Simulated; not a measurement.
# Charge state −2 of Al_N in AlN (F-43m), part 2 of 2

Wanted: the geometry of Al_N at charge −2 in AlN (F-43m), and the states that it brings. We take a cell of 54 host atoms with 1 N taken out and 1 Al put in.

Plane-wave PAW DFT, r2SCAN; relaxation and single points of a defect supercell at fixed charge in a uniform background.

So far: The starting structure; Relaxation, r2SCAN.

## (3) Single point

Level of this step: plane-wave PAW DFT, r2SCAN; single point of a charged defect supercell on the structure relaxed with r2SCAN.

The relaxed structure is kept and the sampling changed to a 2×2×2 shifted mesh. This run also reports how far each state near the gap is spread.

The sampling is now a 2×2×2 shifted mesh.

Contents of qm2.point/input.yaml:

```yaml
crystal:
  checkpoint: "../qm2.relax.run"
  host: checkpoint
total_charge: -2
basis:
  ecutwfc: 500
  xc_grid: 2
hamiltonian:
  xc: r2scan
kpoints:
  mp_grid: { grid: [2, 2, 2], shift: [0.5, 0.5, 0.5] }
scf:
  occupations: { method: fermi_dirac, width: 0.01 }
  max_iter: 80
output:
  forces: true
  eigenvalues: true
  charged_corrections:
    epsilon: 4.64
    static_epsilon: 8.52
    defect_position: [0.416667, 0.416667, 0.416667]
  eigenstates: { localisation: true }
  populations: true
checkpoint:
  read: "../qm2.relax.run"
  write: "../qm2.point.run"
  compress: false
  write_wavefunctions: false
  write_every: 100000
```

The run is started by

```console
dft run input.yaml --threads 4 --pin off --max-ram 7536MiB --backend cpu --events-out ev --progress --plain --runs-dir out
```

Numbers of over 12 decimals in the logs are rounded to 6 here.

The program printed:

```text
[...]
crystal.checkpoint: the structure is that of <dir>, a `relax` run, at its step 8: its result, under r2scan at a charge of -2 e; 54 atoms read, 0 with a starting moment; crystal.structure_sha256 for this input is
[...]
Crystal: 54 atoms, lattice volume = 563.217 Å³
Basis set: ecut = 500 eV, 14331 PW (Γ), exchange–correlation on 144×144×144 points (8 copies of the dense FFT grid, shifted against one another)
Bands: 162, of which v1, the nominal top of the filled ones, is band 108 counted from 1 (107 counted from 0)
Symmetry: 1 space group operations
[...]
k-points: 4 of 8 (time reversal used)
[...]
SCF iter   7: F=-25189.498875 eV  HF=-25189.498875 eV  |F-HF|=9.93e-9  |Δ(HF+E_count)|=   1.59e-8  Δρ=2.26e-6  dr2=2.09e-8  dr2_τ=1.34e-9  ethr=4.63e-11  ⟨swp⟩=17.0  Hψ=3690  notcnv=0
SCF 1 converged in 7 iterations: F = -25189.498875 eV  dr2 = 2.09e-8
[...]
SCF converged after 7 iterations
Free energy (F): -25189.498875 eV
[...]
Internal energy: -25189.498875 eV  (E = F + TS)
E sigma→0 (E₀):  -25189.498875 eV
Fermi energy:    10.720655 eV
[...]
--- Forces (eV/Å), atoms counted from 1 ---
  atom   1  Al     0.04304561     0.04378033     0.04654616
  atom   2  N     -0.02537820    -0.02153100    -0.02540065
  [... 7 atoms left out ...]
  atom  10  N     -0.00316755    -0.02799255    -0.02838512
  [... 5 atoms left out ...]
  atom  16  N     -0.13293468     0.02581771    -0.13450169
  [... 5 atoms left out ...]
  atom  22  N     -0.02557459    -0.00487922    -0.02574409
  [... 3 atoms left out ...]
  atom  26  N     -0.03044477    -0.02989009    -0.00447489
  atom  27  Al    -0.04706235    -0.04438085    -0.04834843
  atom  28  Al    -0.02902344    -0.04059243    -0.03289981
  atom  29  Al     0.13689249     0.12681882    -0.01557824
  [... 3 atoms left out ...]
  atom  33  Al     0.13703123    -0.01072004     0.13553090
  atom  34  N     -0.05615800    -0.00233786    -0.05684694
  [... 10 atoms left out ...]
  atom  45  Al    -0.01565646     0.13349638     0.13885998
  [... 9 atoms left out ...]
  max |Σ_I F_I| component: 8.05e-3 eV/Å
--- Charged-cell corrections in eV (Makov–Payne, q = -2.000 e, ε = 4.640 of the electrons, 8.520 with the ions) ---
[...]
E_corr1          = +2.170758  (monopole, q²α_M/2εL)
  F Makov-Payne    = n/a  (the rows are of the electrons' constant alone; dft place-levels tells what screens the charge)
[...]
--- Band table (eV) ---
[...]
[... further k-points left out ...]
--- Löwdin populations: 54 sites ---
  site symbol       q [e]
     0     Al      1.8857
     1      N      6.0742
  [... 7 atoms left out ...]
     9      N      6.0855
  [... 5 atoms left out ...]
    15      N      6.0869
  [... 5 atoms left out ...]
    21      N      6.0855
  [... 3 atoms left out ...]
    25      N      6.0855
    26     Al      2.2025
    27     Al      3.7672
    28     Al      2.2054
  [... 3 atoms left out ...]
    32     Al      2.2051
    33      N      6.0831
  [... 10 atoms left out ...]
    44     Al      2.2055
  [... 9 atoms left out ...]
  spilling = 0.009059 (of n_electrons = 216.000000)
```

Wall time 46 s (4 threads of Arm Neoverse V1, shared host); peak memory 2.5 GiB.

In the SCF lines HF is the Harris–Foulkes energy and dr2 the Hartree energy of the density residual, in eV; the loop may stop once dr2 is under the threshold and the program's other checks hold. Hψ counts applications of the Hamiltonian.

Under r2SCAN at a 2×2×2 shifted mesh the largest force component on this structure is 0.19 eV/Å, so it isn't at rest in these settings.

From eigenstates.tsv, first k-point; energies on the run's zero. The participation number counts the atoms that a state is spread over, of 54; bands count from 0.

```tsv
spin	band	energy (eV)	occupation	participation	largest share on	share
both	102	6.606	2.00	18.7	N36	0.11
both	103	6.607	2.00	18.5	N48	0.12
both	104	6.658	2.00	11.8	Al28	0.24
both	105	10.155	2.00	8.0	Al28	0.28
both	106	10.446	2.00	7.5	Al28	0.29
both	107	10.449	2.00	7.5	Al28	0.29
both	108	11.452	0.00	43.4	Al27	0.05
both	109	11.686	0.00	44.5	Al7	0.05
both	110	11.688	0.00	44.6	Al33	0.05
both	111	12.123	0.00	38.6	Al27	0.07
both	112	12.486	0.00	41.5	Al45	0.06
```

Under r2SCAN at the first k-point of a 2×2×2 shifted mesh, the highest filled state is spread over 7 of 54 atoms, and the lowest empty one, 1.00 eV above it, is spread over 43 of 54 atoms.

Valence electrons by atom (Löwdin), nearest atoms first, with the excess over far atoms of the same element, which can also hold differences between inequivalent host sites (the log counts sites from 0):

```tsv
atom	distance from the centre (Å)	electrons	excess
Al28	0.02	3.767	1.874
Al27	2.15	2.202	0.309
Al33	2.16	2.205	0.312
Al29	2.17	2.205	0.312
Al45	2.17	2.205	0.312
N10	3.19	6.085	0.011
N26	3.19	6.086	0.011
N22	3.19	6.086	0.011
```

## (4) A twin run

The first relaxation is repeated from undisplaced atoms, with a change in its input.

Contents of qm2.try0/input.yaml:

```yaml
crystal:
  lattice:
    - [0.0, 2.18487925, 2.18487925]
    - [2.18487925, 0.0, 2.18487925]
    - [2.18487925, 2.18487925, 0.0]
  atoms:
    - { symbol: Al, position: [0.0, 0.0, 0.0] }
    - { symbol: "N", position: [0.25, 0.25, 0.25] }
  supercell: [3, 3, 3]
  defects: [{ substitution: { at: 27, symbol: Al } }]
total_charge: -2
basis:
  ecutwfc: 500
  xc_grid: 2
hamiltonian:
  xc: r2scan
kpoints:
  mp_grid: { grid: [1, 1, 1], shift: [0.25, 0.25, 0.25] }
scf:
  occupations: { method: fermi_dirac, width: 0.01 }
  max_iter: 80
output:
  forces: true
  charged_corrections:
    epsilon: 4.64
    static_epsilon: 8.52
    defect_position: [0.416667, 0.416667, 0.416667]
relax:
  f_tol: 0.02
  max_steps: 40
  escape_saddle: false
```

The program printed:

```text
[...]
Crystal: 54 atoms, lattice volume = 563.217 Å³
Basis set: ecut = 500 eV, 14331 PW (Γ), exchange–correlation on 144×144×144 points (8 copies of the dense FFT grid, shifted against one another)
Bands: 162, of which v1, the nominal top of the filled ones, is band 108 counted from 1 (107 counted from 0)
Symmetry: 6 space group operations
k-points: 1
[...]
SCF iter   1: F=—  HF=-25180.176629 eV  |F-HF|=—  |Δ(HF+E_count)|=         —  Δρ=1.46e-2  dr2=4.24e0  dr2_τ=4.00e0  ethr=1.77e-3  ⟨swp⟩=7.0  Hψ=806  notcnv=0  defer=28
[...]
SCF iter   3: F=—  HF=-25181.157026 eV  |F-HF|=—  |Δ(HF+E_count)|=   2.28e-1  Δρ=3.46e-3  dr2=5.79e-2  dr2_τ=1.17e-2  ethr=4.30e-4  ⟨swp⟩=3.0  Hψ=240  notcnv=0  defer=10
automatic band count: iteration 3 solves 125 bands in place of 162: the levels show a gap, and the empty bands left out lie too high to hold charge; the band table lists the bands solved (type scf.n_extra_bands for more)
SCF iter   4: F=—  HF=-25181.150457 eV  |F-HF|=—  |Δ(HF+E_count)|=   6.57e-3  Δρ=1.20e-3  dr2=8.56e-3  dr2_τ=8.42e-4  ethr=2.68e-5  ⟨swp⟩=2.0  Hψ=232  notcnv=0  defer=10
[...]
SCF iter   7: F=-25181.150793 eV  HF=-25181.150796 eV  |F-HF|=3.13e-6  |Δ(HF+E_count)|=   2.80e-6  Δρ=3.19e-5  dr2=5.25e-6  dr2_τ=8.75e-7  ethr=4.63e-9  ⟨swp⟩=4.0  Hψ=427  notcnv=0
SCF 1 converged in 7 iterations: F = -25181.150793 eV  dr2 = 5.25e-6
[...]
relax step   1: F+E_penalty+E_count = -25181.15079314 eV  Δ(F+E_penalty+E_count) = +0.000e0 eV  max|allowed force component| = 5.034e0 eV/Å  Δτ_max = 0.0000 Å  (7 SCF iters, dr2 threshold 1.00e-5 eV, accepted)
[...]
relax step   2: F+E_penalty+E_count = -25186.17987955 eV  Δ(F+E_penalty+E_count) = -5.029e0 eV  max|allowed force component| = 1.090e0 eV/Å  Δτ_max = 0.1980 Å  (6 SCF iters, dr2 threshold 1.00e-4 eV, accepted)
[...]
relax step   5: F+E_penalty+E_count = -25186.68931897 eV  Δ(F+E_penalty+E_count) = -4.890e-6 eV  max|allowed force component| = 5.755e-2 eV/Å  Δτ_max = 0.0000 Å  (4 SCF iters, accepted)
[...]
relax step   6: F+E_penalty+E_count = -25186.69126607 eV  Δ(F+E_penalty+E_count) = -1.947e-3 eV  max|allowed force component| = 1.008e-2 eV/Å  Δτ_max = 0.0037 Å  (6 SCF iters, accepted)
NSCF: frozen V_eff on 1 k-points
[...]
SCF 7 converged in 2 iterations: F = -25186.691266 eV  dr2 = 2.31e-9
[...]
SCF converged after 2 iterations
Free energy (F): -25186.691266 eV
[...]
Internal energy: -25186.691266 eV  (E = F + TS)
E sigma→0 (E₀):  -25186.691266 eV
Fermi energy:    10.991935 eV
[...]
--- Forces (eV/Å), atoms counted from 1 ---
  atom   1  Al    -0.00418900    -0.00418900    -0.00418900
  atom   2  N      0.00278441     0.00278441     0.00278441
  [... 7 atoms left out ...]
  atom  10  N      0.00121456     0.00132553     0.00132553
  [... 11 atoms left out ...]
  atom  22  N      0.00132553     0.00121456     0.00132553
  [... 4 atoms left out ...]
  atom  27  Al    -0.00496647    -0.00496647    -0.00496647
  atom  28  Al     0.00553489     0.00553489     0.00553489
  atom  29  Al     0.00802287     0.00802287    -0.00355169
  atom  30  N      0.00563370     0.00563370     0.00381931
  [... 1 atom left out ...]
  atom  32  N     -0.01014004    -0.00478702    -0.00163477
  atom  33  Al     0.00802287    -0.00355169     0.00802287
  atom  34  N      0.00563370     0.00381931     0.00563370
  [... 10 atoms left out ...]
  atom  45  Al    -0.00355169     0.00802287     0.00802287
  [... 9 atoms left out ...]
  max |Σ_I F_I| component: 2.96e-3 eV/Å
--- Charged-cell corrections in eV (Makov–Payne, q = -2.000 e, ε = 8.520) ---
[...]
E_corr1          = +1.182197  (monopole, q²α_M/2εL)
[...]
--- Band table (eV) ---
[...]
--- Relaxed structure (6 steps of the walk, 6 accepted, 0 SCFs on fresh bases) ---
  F+E_penalty+E_count = -25186.69126607 eV   max|allowed force component| = 1.008e-2 eV/Å
  atoms:
    - { symbol: Al, position: [-1.8479671879864957e-5, -1.8479671879864672e-5, -1.8479671879864428e-5] }
    - { symbol: N, position: [0.083781, 0.083781, 0.083781] }
    [... 7 atoms left out ...]
    - { symbol: N, position: [0.072681, 0.416663, 0.416663] }
    [... 11 atoms left out ...]
    - { symbol: N, position: [0.416663, 0.072681, 0.416663] }
    [... 4 atoms left out ...]
    - { symbol: Al, position: [0.321968, 0.321968, 0.321968] }
    - { symbol: Al, position: [0.417431, 0.417431, 0.417431] }
    - { symbol: Al, position: [0.320423, 0.320423, 0.702914] }
    - { symbol: N, position: [0.416362, 0.416362, 0.761532] }
    [... 1 atom left out ...]
    - { symbol: N, position: [0.416735, 0.762172, 0.071682] }
    - { symbol: Al, position: [0.320423, 0.702914, 0.320423] }
    - { symbol: N, position: [0.416362, 0.761532, 0.416362] }
    [... 10 atoms left out ...]
    - { symbol: Al, position: [0.702914, 0.320423, 0.320423] }
    [... 9 atoms left out ...]
```

It took 39 s on 4 threads; peak memory 1.1 GiB.

The change under test: symmetric start. Keys that steer the run, such as step limits, occupations and the start, can differ too, as the input shows.

The steps of the relaxation:

```tsv
step	energy less that of the first step (eV)	largest force component (eV/Å)
1	0.0000	5.0338
2	-5.0291	1.0897
3	-5.2191	1.1633
4	-5.5385	0.0576
5	-5.5385	0.0575
6	-5.5405	0.0101
```

Forces are held to the 6 operations that the run works with; a distortion that breaks them can't arise in this run.

The atoms that moved most (Å):

```tsv
atom	dx	dy	dz	length
Al33	0.153	-0.169	0.153	0.275
Al45	-0.169	0.153	0.153	0.275
Al29	0.153	0.153	-0.169	0.275
Al27	-0.149	-0.149	-0.149	0.258
N16	0.080	-0.076	0.003	0.111
N32	0.003	-0.076	0.080	0.111
N40	-0.076	0.080	0.003	0.111
N44	-0.076	0.003	0.080	0.111
```

With the change (symmetric start) the relaxation ends 0.000 eV above the first, level with it.

From the caveats of place-levels on the r2SCAN run of this state at a 2×2×2 shifted mesh, each cut to its opening words:

- charge −2: it parts from the run that its charge is read beside by 2 carriers, of which the mean alone is read, by its potential at epsilon 4.64, taken for that of held [...]
- charge −2: a band-filling correction moves a carrier to the host's band edge, which changes its energy by -0.354 eV
- charge −2: its alignment with the host at atomic sites is doubtful: the mean over the far sites moves by +0.3706 eV from their farther parts to their nearer, more than [...]

The relaxation ends 103 meV an atom lower, with a largest force component of 0.010 eV/Å.

## (5) Summary of results

| Property | Result |
| --- | --- |
| charge | −2 |
| total moment | none, the run has no spin polarisation |
| energy gained in the first finished relaxation of this state as set up | 7.39 eV, from the randomly displaced start |
| largest displacement from the ideal sites | 0.28 Å |
| neighbours of Al28 | Al 2.16, Al 2.16, Al 2.16, Al 2.17, N 3.18, N 3.18, N 3.18, N 3.20, N 3.20, N 3.20, N 3.20, N 3.20, N 3.20, N 3.20 Å |
| move of Al28 off its site | 0.02 Å |
| highest filled state at the first k-point | spread over 7 of 54 atoms |
| lowest empty state at the first k-point | 1.00 eV above it, spread over 43 of 54 atoms |

**Reading.** At charge −2 the cell relaxes by 7.39 eV from its start (a figure that depends in part on that start) in its first finished relaxation; after the last one (r2SCAN) atoms stand up to 0.28 Å from the ideal sites; at the first k-point the highest filled state is spread over 7 of 54 atoms and the lowest empty one lies 1.00 eV above it. place-levels (r2SCAN) holds charge −2 at 0 μB (lowest) and 2 μB (0.18 eV over the lowest), and puts (−1/−2) at 4.16 eV (with band filling) above the valence top, with a gap of 3.93 eV. The energy fell by 7.391 eV from the randomly displaced start; against the sites as typed, Al45 ends farthest off, by 0.28 Å. Against a neutral run at the same places, place-levels reads the difference in charge as narrow (1.15 Å where it is widest against the cell, wide from 1.31 Å); the carrier so read can be that of either run. Under r2SCAN at a 2×2×2 shifted mesh, the place-levels run that reads this state adds a band-filling term of -0.35 eV, which it does where it finds carriers beyond a band edge of the host. With the change (symmetric start) the relaxation ends 0.000 eV above the first, level with it. Keep in mind: r2SCAN makes the gap too small and tends to spread out bound carriers; force components of up to 0.19 eV/Å remain in a run at the final settings.

[Logs are printed without paths, hosts, clocks, repeated set-up lines and the standing remarks that a program may print on its own settings, such as how far it seeks lower states.]

[Hosts, paths, dates, database ids (printed as entryN), source tags and the programs' standing remarks are cut or masked in the printed files.]

[A defect's name tells the site on which it was built; relaxed atoms can leave that site.]

[For some hosts the program warned that the k-mesh of the response run may be too coarse for force constants and the static dielectric constant; such warnings are not shown here.]
